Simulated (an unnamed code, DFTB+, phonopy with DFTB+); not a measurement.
# N (P6_3/mmc): a ladder of cost for phonons

Aim: how near do cheap force models come to DFT for the phonons of N (P6_3/mmc)?

Main program and level: unnamed code; DFT LDA, scalar-relativistic, plane waves, PAW (first level).

### 1. The starting structure

It takes space group P6_3/mmc (No. 194, hexagonal). Conventional cell: a = 4.167 Å, b = 4.167 Å, c = 7.006 Å, α = 90.00°, β = 90.00°, γ = 120.00°. Nearest to N lie 1 N at 1.11 Å.

Structure file:

```cif
data_structure
_symmetry_space_group_name_H-M 'P 1'
_symmetry_Int_Tables_number 1
_cell_length_a 4.1672
_cell_length_b 4.1672
_cell_length_c 7.0060
_cell_angle_alpha 90.000
_cell_angle_beta 90.000
_cell_angle_gamma 120.000
_cell_volume 105.37
loop_
_atom_site_label
_atom_site_type_symbol
_atom_site_fract_x
_atom_site_fract_y
_atom_site_fract_z
_atom_site_occupancy
N1 N 0.33333 0.66667 0.32893 1
N2 N 0.33333 0.66667 0.17107 1
N3 N 0.66667 0.33333 0.82893 1
N4 N 0.66667 0.33333 0.67107 1
```

### 2. A probe with smearing

A cheap run with smearing and empty bands tells whether the crystal has a gap, which sets the smearing width and the k meshes later on.

The input, input.yaml:

```yaml
crystal:
  lattice:
    - [4.16723281, 0.0, 0.0]
    - [-2.08361641, 3.60892948, 0.0]
    - [0.0, 0.0, 7.00600351]
  atoms:
    - { symbol: "N", position: [0.33333333, 0.66666667, 0.32893004] }
    - { symbol: "N", position: [0.33333333, 0.66666667, 0.17106996] }
    - { symbol: "N", position: [0.66666667, 0.33333333, 0.82893004] }
    - { symbol: "N", position: [0.66666667, 0.33333333, 0.67106996] }
kpoints:
  mp_grid: { grid: [6, 6, 4] }
hamiltonian:
  xc: lda
scf:
  occupations: { method: gaussian, width: 0.1 }
output:
  forces: true
  stress: true
  eigenvalues: true
```

Command:

```sh
> dft run input.yaml --threads 2 --pin off --max-ram 5120MiB --backend cpu --events-out ev --progress --plain --runs-dir out
```

Numbers of over 12 decimals in the logs are rounded to 6 here.

The program printed:

```text
Engine: dft, x86_64-unknown-linux-gnu
Pseudopotentials: kind: paw
Pseudopotential: N, paw, valence charge 5, recommended cutoff 420 eV (normal), N.paw
Functional definition: SPW92
  exchange = slater_x
  correlation = pw_c
Crystal: 4 atoms, lattice volume = 105.365 Å³
Basis set: ecut = 420 eV, 2045 PW (Γ)
Bands: 14, of which v1, the nominal top of the filled ones, is band 10 counted from 1 (9 counted from 0)
Symmetry: 24 space group operations
Space group: P63/mmc (ITA 194), of the structure as read, at distance tolerance 4.7e-5 Å
k-points: 21 of 144
Non-local potential: N, projectors of the file, l = 0: 2, l = 1: 2, l = 2: 1
PAW form: soft (Blöchl's): semilocal exchange-correlation on the pseudo side does not see the compensation charge
PAW frozen core: N, regenerated for the run's functional, and the local potential with it (the file was generated under x = pbe(κ = 0.804, μ = 0.219515), c = pbe(β = 0.066725))
[...]
E_smearing   = -0.000000  (= −TS)
  E_closure    = 0.000000  (closes the sum)
  Σ components = -1494.421798   (vs F -1494.421798, Δ=0.00e0)
--- Forces (eV/Å), atoms counted from 1 ---
  atom   1  N     -0.00000000     0.00000000    -1.68690183
  atom   2  N      0.00000000     0.00000000     1.68690183
  atom   3  N     -0.00000000     0.00000000    -1.68690183
  atom   4  N      0.00000000    -0.00000000     1.68690183
  max |Σ_I F_I| component: 2.89e-19 eV/Å
--- Stress (GPa, compression-positive) ---
       -0.339256       0.000000      -0.000000
        0.000000      -0.339256      -0.000000
       -0.000000      -0.000000      -6.253805
  P = ⅓ Tr σ = -2.3108 GPa (-23.108 kbar)
--- Band table (eV; the first three rows and the last of 21) ---
  k-point 0: bands = [... 6 lower, -7.8479, -7.8479, -7.2960, -6.1540, 1.4955, 1.4955, 1.9729, 1.9729]
  k-point 1: bands = [... 6 lower, -7.8630, -7.8630, -7.0868, -6.2947, 1.5611, 1.5611, 1.8981, 1.8981]
  k-point 2: bands = [... 6 lower, -7.8991, -7.8991, -6.6611, -6.6611, 1.7249, 1.7249, 1.7249, 1.7249]
  k-point 20: bands = [... 6 lower, -8.0632, -8.0632, -6.5840, -6.5840, 1.3018, 1.3018, 1.4334, 1.4334]
[key lines of the parts left out:]
SCF converged after 6 iterations
Free energy (F): -1494.421798 eV
Fermi energy:    -2.706120 eV
```

Elapsed: 0.99 s, on 2 threads of AMD EPYC 9R45, shared host; peak memory 0.37 GiB; 1.2 s of CPU time.

Worked out from the results:

* pressure: -2.311 GPa
* gap on the k-mesh: 6.897 eV
* volume per atom: 26.34 Å³

A gap of 6.9 eV opens on this mesh, so the crystal is taken as an insulator; the start stands at -2.3 GPa.

### 3. Rough relaxation

The start is far from rest, so a first relaxation with loose thresholds takes it most of the way.

Changes to input.yaml since step 2:

```diff
@@ -20 +20,6 @@
   eigenvalues: true
+relax:
+  adjacent_minimum: "off"
+  f_tol: 0.05
+  max_steps: 80
+  cell: { stress_tol: 0.5 }
```

The program printed:

```text
[...]
Crystal: 4 atoms, lattice volume = 105.365 Å³
Basis set: ecut = 420 eV, 2045 PW (Γ)
Bands: 14, of which v1, the nominal top of the filled ones, is band 10 counted from 1 (9 counted from 0)
Symmetry: 24 space group operations
[...]
k-points: 21 of 144
[...]
SCF iter   1: F=—  HF=-1494.425406 eV  |F-HF|=—  |Δ(HF+E_count)|=         —  Δρ=7.12e-3  dr2=6.00e-2  ethr=1.77e-3  ⟨swp⟩=4.3  Hψ=1562  notcnv=0
[...]
SCF iter   6: F=-1494.421798 eV  HF=-1494.421798 eV  |F-HF|=4.25e-10  |Δ(HF+E_count)|=   1.24e-7  Δρ=9.52e-7  dr2=9.29e-10  ethr=3.70e-10  ⟨swp⟩=2.2  Hψ=1078  notcnv=0
SCF 1 converged in 6 iterations: F = -1494.421798 eV  dr2 = 9.29e-10
[...]
--- Band table (eV; the first three rows and the last of 21) ---
  k-point 0: bands = [... 6 lower, -7.3482, -7.3482, -6.9966, -5.4533, 2.1756, 2.1756, 2.7917, 2.7917]
  k-point 1: bands = [... 6 lower, -7.3695, -7.3695, -6.6760, -5.6306, 2.2584, 2.2584, 2.6925, 2.6925]
  k-point 2: bands = [... 6 lower, -7.4199, -7.4199, -6.0973, -6.0973, 2.4683, 2.4683, 2.4683, 2.4683]
  k-point 20: bands = [... 6 lower, -7.6102, -7.6102, -6.0570, -6.0570, 1.9363, 1.9363, 2.1399, 2.1399]
--- Relaxed structure (5 steps of the walk, 5 accepted, 1 SCFs on fresh bases) ---
  F+E_penalty+E_count = -1494.47634047 eV   max|allowed force component| = 2.329e-2 eV/Å   (the final SCF, on the basis selected at the relaxed cell)
  cell:  # Å, volume = 92.2094 Å³
    - [3.994490, 2.7670879452853422e-9, -6.861322669059335e-18]
    - [-1.997245, 3.459330, 3.4306613386459e-18]
    - [-1.1535340806245858e-17, 0, 6.673014]
  atoms:
    - { symbol: N, position: [0.333333, 0.666667, 0.331960] }
    - { symbol: N, position: [0.333333, 0.666667, 0.168040] }
    - { symbol: N, position: [0.666667, 0.333333, 0.831960] }
    - { symbol: N, position: [0.666667, 0.333333, 0.668040] }
[key lines of the parts left out:]
SCF converged after 5 iterations
Free energy (F): -1494.476340 eV
Fermi energy:    -2.115066 eV
P = ⅓ Tr σ = -0.3464 GPa (-3.464 kbar)
```

Elapsed: 2.2 s, on 2 threads; peak memory 0.39 GiB.

Step by step:

```
step  energy less that of the first step (eV)  largest force component (eV/Å)  pressure (GPa)  volume (Å³)
   1                                   0.0000                          1.6869           -2.31       105.37
   2                                  -0.0399                          0.1608           -0.10       101.51
   3                                  -0.0534                          0.2192            0.07        98.43
   4                                  -0.0598                          0.0949           -0.26        96.93
   5                                  -0.0763                          0.0278            0.03        92.21
  6*                                  -0.0545                          0.0233           -0.35        92.21
```

Relaxation steps marked * repeat the geometry before them on a plane-wave basis chosen anew for their cell, so energy and pressure can jump there.

Forces are held to the 24 operations that the run works with; a distortion that breaks them can't arise in this run.

```
conventional cell, symmetrised  before  after   change
                         a (Å)   4.167  3.994   -4.1 %
                         b (Å)   4.167  3.994   -4.1 %
                         c (Å)   7.006  6.673   -4.8 %
              volume (Å³/atom)   26.34  23.05  -12.5 %
```

The atoms that moved most (Å, as changes of fractional coordinates times the final cell):

```
atom     dx     dy      dz  length
  N1  0.000  0.000   0.020   0.020
  N4  0.000  0.000  -0.020   0.020
  N2  0.000  0.000  -0.020   0.020
  N3  0.000  0.000   0.020   0.020
```

Final coordinates:

```xyz
4
Lattice="3.9945 0.0000 0.0000 -1.9972 3.4593 0.0000 0.0000 0.0000 6.6730" Properties=species:S:1:pos:R:3 pbc="T T T"
N     0.0000    2.3062    2.2152
N     0.0000    2.3062    1.1213
N     1.9972    1.1531    5.5517
N     1.9972    1.1531    4.4578
```

Worked out from the results:

```yaml
pressure: -0.3464 GPa
gap_on_the_k_mesh: 6.677 eV
volume_per_atom: 23.05 Å³
```

### 4. Relaxing the cell and atoms

Harmonic phonons need atoms free of forces, and the cell at zero pressure is wanted, so the reference level first brings cell and atoms to rest.

The input, input.yaml:

```yaml
crystal:
  lattice:
    - [3.9944899673, 2.8e-09, 0.0]
    - [-1.9972449861, 3.4593297855, 0.0]
    - [0.0, 0.0, 6.6730142448]
  atoms:
    - { symbol: "N", position: [0.3333333333, 0.6666666667, 0.3319595824] }
    - { symbol: "N", position: [0.3333333333, 0.6666666667, 0.1680404176] }
    - { symbol: "N", position: [0.6666666667, 0.3333333333, 0.8319595824] }
    - { symbol: "N", position: [0.6666666667, 0.3333333333, 0.6680404176] }
kpoints:
  mp_grid: { grid: [6, 6, 4] }
hamiltonian:
  xc: lda
scf:
  occupations: { method: gaussian, width: 0.02 }
output:
  forces: true
  stress: true
  eigenvalues: true
relax:
  adjacent_minimum: "off"
  f_tol: 0.005
  max_steps: 80
  cell: { stress_tol: 0.05 }
```

The program printed:

```text
[...]
Crystal: 4 atoms, lattice volume = 92.209 Å³
Basis set: ecut = 420 eV, 1775 PW (Γ)
Bands: 14, of which v1, the nominal top of the filled ones, is band 10 counted from 1 (9 counted from 0)
Symmetry: 24 space group operations
[...]
k-points: 21 of 144
[...]
SCF iter   1: F=—  HF=-1494.482864 eV  |F-HF|=—  |Δ(HF+E_count)|=         —  Δρ=7.32e-3  dr2=5.56e-2  ethr=1.77e-3  ⟨swp⟩=5.4  Hψ=1598  notcnv=0
[...]
SCF iter   6: F=-1494.476340 eV  HF=-1494.476340 eV  |F-HF|=5.78e-10  |Δ(HF+E_count)|=   1.18e-7  Δρ=9.34e-7  dr2=9.17e-10  ethr=3.82e-10  ⟨swp⟩=2.0  Hψ=1052  notcnv=0
SCF 1 converged in 6 iterations: F = -1494.476340 eV  dr2 = 9.17e-10
[...]
relax step   1: F+E_penalty+E_count = -1494.47634047 eV  Δ(F+E_penalty+E_count) = +0.000e0 eV  max|allowed force component| = 2.331e-2 eV/Å  Δτ_max = 0.0000 Å  P = -0.346 GPa  Ω = 92.209 Å³  (6 SCF iters, dr2 threshold 1.00e-7 eV, accepted)
[... from here on, the SCF cycles and remarks between the steps are left out, and one step in 2 is shown ...]
relax step   2: F+E_penalty+E_count = -1494.49076969 eV  Δ(F+E_penalty+E_count) = -1.443e-2 eV  max|allowed force component| = 2.205e-2 eV/Å  Δτ_max = 0.0060 Å  P = -0.174 GPa  Ω = 89.338 Å³  energy of the carried Pulay correction = +9.244e-3 eV  (5 SCF iters, dr2 threshold 3.37e-7 eV, accepted)
relax step   4: F+E_penalty+E_count = -1494.50183018 eV  Δ(F+E_penalty+E_count) = +1.509e-3 eV  max|allowed force component| = 5.261e-1 eV/Å  Δτ_max = 0.0010 Å  P = -0.729 GPa  Ω = 86.101 Å³  energy of the carried Pulay correction = +2.002e-2 eV  (4 SCF iters, dr2 threshold 6.88e-8 eV, rejected (line search))
relax step   6: F+E_penalty+E_count = -1494.50418630 eV  Δ(F+E_penalty+E_count) = -4.215e-4 eV  max|allowed force component| = 1.540e-3 eV/Å  Δτ_max = 0.0009 Å  P = -0.008 GPa  Ω = 85.984 Å³  energy of the carried Pulay correction = +2.042e-2 eV  (5 SCF iters, dr2 threshold 1.61e-9 eV, accepted)
relax step   8: F+E_penalty+E_count = -1494.50537885 eV  Δ(F+E_penalty+E_count) = -6.684e-5 eV  max|allowed force component| = 2.690e-4 eV/Å  Δτ_max = 0.0001 Å  P = +0.000 GPa  Ω = 85.659 Å³  energy of the carried Pulay correction = +2.152e-2 eV  (3 SCF iters, dr2 threshold 2.68e-9 eV, accepted)
relax step  10: F+E_penalty+E_count = -1494.50511161 eV  Δ(F+E_penalty+E_count) = -1.551e-2 eV  max|allowed force component| = 1.444e-1 eV/Å  Δτ_max = 0.0003 Å  P = -0.331 GPa  Ω = 82.236 Å³  energy of the carried Pulay correction = +1.193e-2 eV  (5 SCF iters, dr2 threshold 2.48e-7 eV, accepted)
relax step  12: F+E_penalty+E_count = -1494.49667129 eV  Δ(F+E_penalty+E_count) = +1.335e-2 eV  max|allowed force component| = 4.726e-4 eV/Å  Δτ_max = 0.0000 Å  P = -0.154 GPa  Ω = 80.789 Å³  stress off target by 1.85e-1 GPa  SCF on the basis re-selected at this cell (its energy is not comparable with the rows above)  (5 SCF iters)
relax step  14: F+E_penalty+E_count = -1494.50956143 eV  Δ(F+E_penalty+E_count) = -3.577e-3 eV  max|allowed force component| = 1.721e-3 eV/Å  Δτ_max = 0.0019 Å  P = -0.004 GPa  Ω = 77.762 Å³  energy of the carried Pulay correction = +1.104e-2 eV  (5 SCF iters, dr2 threshold 9.15e-9 eV, accepted)
relax step  16: F+E_penalty+E_count = -1494.50824123 eV  Δ(F+E_penalty+E_count) = -8.904e-3 eV  max|allowed force component| = 4.806e-3 eV/Å  Δτ_max = 0.0057 Å  P = +0.016 GPa  Ω = 75.873 Å³  energy of the carried Pulay correction = +8.120e-3 eV  (6 SCF iters, dr2 threshold 3.01e-8 eV, accepted)
relax step  18: F+E_penalty+E_count = -1494.50134523 eV  Δ(F+E_penalty+E_count) = +5.653e-3 eV  max|allowed force component| = 2.659e-4 eV/Å  Δτ_max = 0.0000 Å  P = -0.029 GPa  Ω = 76.179 Å³  stress off target by 9.35e-2 GPa  SCF on the basis re-selected at this cell (its energy is not comparable with the rows above)  (5 SCF iters)
relax step  20: F+E_penalty+E_count = -1494.50720925 eV  Δ(F+E_penalty+E_count) = +7.550e-4 eV  max|allowed force component| = 4.332e-3 eV/Å  Δτ_max = 0.0006 Å  P = -0.003 GPa  Ω = 75.012 Å³  energy of the carried Pulay correction = +5.172e-3 eV  (4 SCF iters, dr2 threshold 5.28e-9 eV, accepted)
relax step  22: F+E_penalty+E_count = -1494.50618852 eV  Δ(F+E_penalty+E_count) = -3.766e-3 eV  max|allowed force component| = 4.498e-3 eV/Å  Δτ_max = 0.0034 Å  P = +0.024 GPa  Ω = 74.296 Å³  energy of the carried Pulay correction = +3.479e-3 eV  (5 SCF iters, dr2 threshold 2.58e-8 eV, accepted)
relax step  24: F+E_penalty+E_count = -1494.50281818 eV  Δ(F+E_penalty+E_count) = +2.460e-3 eV  max|allowed force component| = 2.166e-3 eV/Å  Δτ_max = 0.0000 Å  P = -0.004 GPa  Ω = 74.535 Å³  stress off target by 1.02e-1 GPa  SCF on the basis re-selected at this cell (its energy is not comparable with the rows above)  (5 SCF iters)
relax step  26: F+E_penalty+E_count = -1494.50421039 eV  Δ(F+E_penalty+E_count) = +6.738e-4 eV  max|allowed force component| = 8.540e-2 eV/Å  Δτ_max = 0.0014 Å  P = +0.122 GPa  Ω = 74.390 Å³  energy of the carried Pulay correction = +1.151e-3 eV  (4 SCF iters, dr2 threshold 1.10e-8 eV, rejected (line search))
relax step  28: F+E_penalty+E_count = -1494.50467776 eV  Δ(F+E_penalty+E_count) = -6.616e-5 eV  max|allowed force component| = 2.668e-3 eV/Å  Δτ_max = 0.0006 Å  P = +0.005 GPa  Ω = 74.293 Å³  energy of the carried Pulay correction = +1.565e-3 eV  (4 SCF iters, dr2 threshold 3.59e-9 eV, accepted)
relax step  30: F+E_penalty+E_count = -1494.50535856 eV  Δ(F+E_penalty+E_count) = -1.897e-3 eV  max|allowed force component| = 3.334e-3 eV/Å  Δτ_max = 0.0026 Å  P = +0.008 GPa  Ω = 73.952 Å³  energy of the carried Pulay correction = +1.711e-3 eV  (5 SCF iters, dr2 threshold 1.17e-8 eV, accepted)
relax step  32: F+E_penalty+E_count = -1494.50506775 eV  Δ(F+E_penalty+E_count) = -1.222e-3 eV  max|allowed force component| = 4.014e-3 eV/Å  Δτ_max = 0.0017 Å  P = +0.003 GPa  Ω = 73.732 Å³  energy of the carried Pulay correction = +1.139e-3 eV  (5 SCF iters, dr2 threshold 7.25e-9 eV, accepted)
relax step  33: F+E_penalty+E_count = -1494.50417061 eV  Δ(F+E_penalty+E_count) = +8.971e-4 eV  max|allowed force component| = 4.846e-3 eV/Å  Δτ_max = 0.0000 Å  P = +0.002 GPa  Ω = 73.732 Å³  stress off target by 4.27e-2 GPa  SCF on the basis re-selected at this cell (its energy is not comparable with the rows above)  (4 SCF iters)
[...]
SCF converged after 4 iterations
Free energy (F): -1494.504171 eV
[...]
Internal energy: -1494.504171 eV  (E = F + TS)
E sigma→0 (E₀):  -1494.504171 eV
Fermi energy:    -1.094630 eV
[...]
--- Forces (eV/Å), atoms counted from 1 ---
  atom   1  N     -0.00000000    -0.00000000     0.00484610
  atom   2  N      0.00000000    -0.00000000    -0.00484610
  atom   3  N     -0.00000000     0.00000000     0.00484610
  atom   4  N      0.00000000     0.00000000    -0.00484610
  max |Σ_I F_I| component: 5.78e-19 eV/Å
--- Stress (GPa, compression-positive) ---
       -0.018979      -0.000000       0.000000
       -0.000000      -0.018979      -0.000000
        0.000000      -0.000000       0.042691
  P = ⅓ Tr σ = 0.0016 GPa (0.016 kbar)
--- Band table (eV; the first three rows and the last of 21) ---
  k-point 0: bands = [... 6 lower, -6.1867, -6.0610, -6.0610, -4.2873, 3.5716, 3.5716, 4.1060, 4.1060]
  k-point 1: bands = [... 6 lower, -6.0798, -6.0798, -5.8203, -4.5011, 3.6465, 3.6465, 4.0249, 4.0249]
  k-point 2: bands = [... 6 lower, -6.1246, -6.1246, -5.0747, -5.0747, 3.8318, 3.8318, 3.8318, 3.8318]
  k-point 20: bands = [... 6 lower, -6.6314, -6.6314, -4.9038, -4.9038, 2.8806, 2.8806, 3.1185, 3.1185]
--- Relaxed structure (24 steps of the walk, 22 accepted, 9 SCFs on fresh bases) ---
[...]
cell:  # Å, volume = 73.7323 Å³
    - [3.536720, 2.491964740841261e-9, -6.991618483323935e-18]
    - [-1.768360, 3.062890, 3.495809245928285e-18]
    - [-1.1679881565601922e-17, 0, 6.806525]
  atoms:
    - { symbol: N, position: [0.333333, 0.666667, 0.330367] }
    - { symbol: N, position: [0.333333, 0.666667, 0.169633] }
    - { symbol: N, position: [0.666667, 0.333333, 0.830367] }
    - { symbol: N, position: [0.666667, 0.333333, 0.669633] }
```

The job ended after 6.3 s (2 threads; peak memory 0.38 GiB).

The steps of the relaxation (22 of 33):

```
step  energy less that of the first step (eV)  largest force component (eV/Å)  pressure (GPa)  volume (Å³)
   1                                   0.0000                          0.0233           -0.35        92.21
   3                                  -0.0270                          0.0332            0.03        86.20
   4                                  -0.0255                          0.5261           -0.73        86.10
   6                                  -0.0278                          0.0015           -0.01        85.98
   7                                  -0.0290                          0.0066            0.01        85.68
  9*                                  -0.0133                          0.0013           -0.29        85.66
  10                                  -0.0288                          0.1444           -0.33        82.24
 12*                                  -0.0203                          0.0005           -0.15        80.79
  13                                  -0.0296                          0.0050           -0.04        78.69
 15*                                  -0.0230                          0.0035           -0.05        77.76
  16                                  -0.0319                          0.0048            0.02        75.87
 18*                                  -0.0250                          0.0003           -0.03        76.18
  19                                  -0.0316                          0.0092            0.02        74.82
 21*                                  -0.0261                          0.0020            0.00        75.01
  22                                  -0.0298                          0.0045            0.02        74.30
 24*                                  -0.0265                          0.0022            0.00        74.54
  25                                  -0.0285                          0.0133            0.00        74.20
  27                                  -0.0283                          0.0076           -0.01        74.29
  28                                  -0.0283                          0.0027            0.00        74.29
  30                                  -0.0290                          0.0033            0.01        73.95
 31*                                  -0.0275                          0.0050           -0.01        73.95
 33*                                  -0.0278                          0.0048            0.00        73.73
```

Relaxation steps marked * repeat the geometry before them on a plane-wave basis chosen anew for their cell, so energy and pressure can jump there. Other such steps can lie between the rows shown. Relaxation steps 4, 26 were tried and not accepted.

The run keeps the 24 symmetry operations that it works with, so distortions that break them were not tested.

```
conventional cell, symmetrised  before  after   change
                         a (Å)   3.994  3.537  -11.5 %
                         b (Å)   3.994  3.537  -11.5 %
                         c (Å)   6.673  6.807   +2.0 %
              volume (Å³/atom)   23.05  18.43  -20.0 %
```

The atoms that moved most (Å, as changes of fractional coordinates times the final cell):

```
atom     dx     dy      dz  length
  N4  0.000  0.000   0.011   0.011
  N3  0.000  0.000  -0.011   0.011
  N1  0.000  0.000  -0.011   0.011
  N2  0.000  0.000   0.011   0.011
```

The relaxed structure:

```xyz
4
Lattice="3.5367 0.0000 0.0000 -1.7684 3.0629 0.0000 0.0000 0.0000 6.8065" Properties=species:S:1:pos:R:3 pbc="T T T"
N     0.0000    2.0419    2.2487
N     0.0000    2.0419    1.1546
N     1.7684    1.0210    5.6519
N     1.7684    1.0210    4.5579
```

Worked out from the results:

| Item | Value |
| --- | --- |
| pressure | 0.001578 GPa |
| gap on the k-mesh | 6.385 eV |
| volume per atom | 18.43 Å³ |

(Part 1 of 6 ends here.)

[Host names and launcher messages were left out of these logs when they were recorded.]

[Logs are printed without paths, hosts, clocks, repeated set-up lines and the standing remarks that a program may print on its own settings, such as how far it seeks lower states.]

[Hosts, paths, dates, database ids (printed as entryN), source tags and the programs' standing remarks are cut or masked in the printed files.]
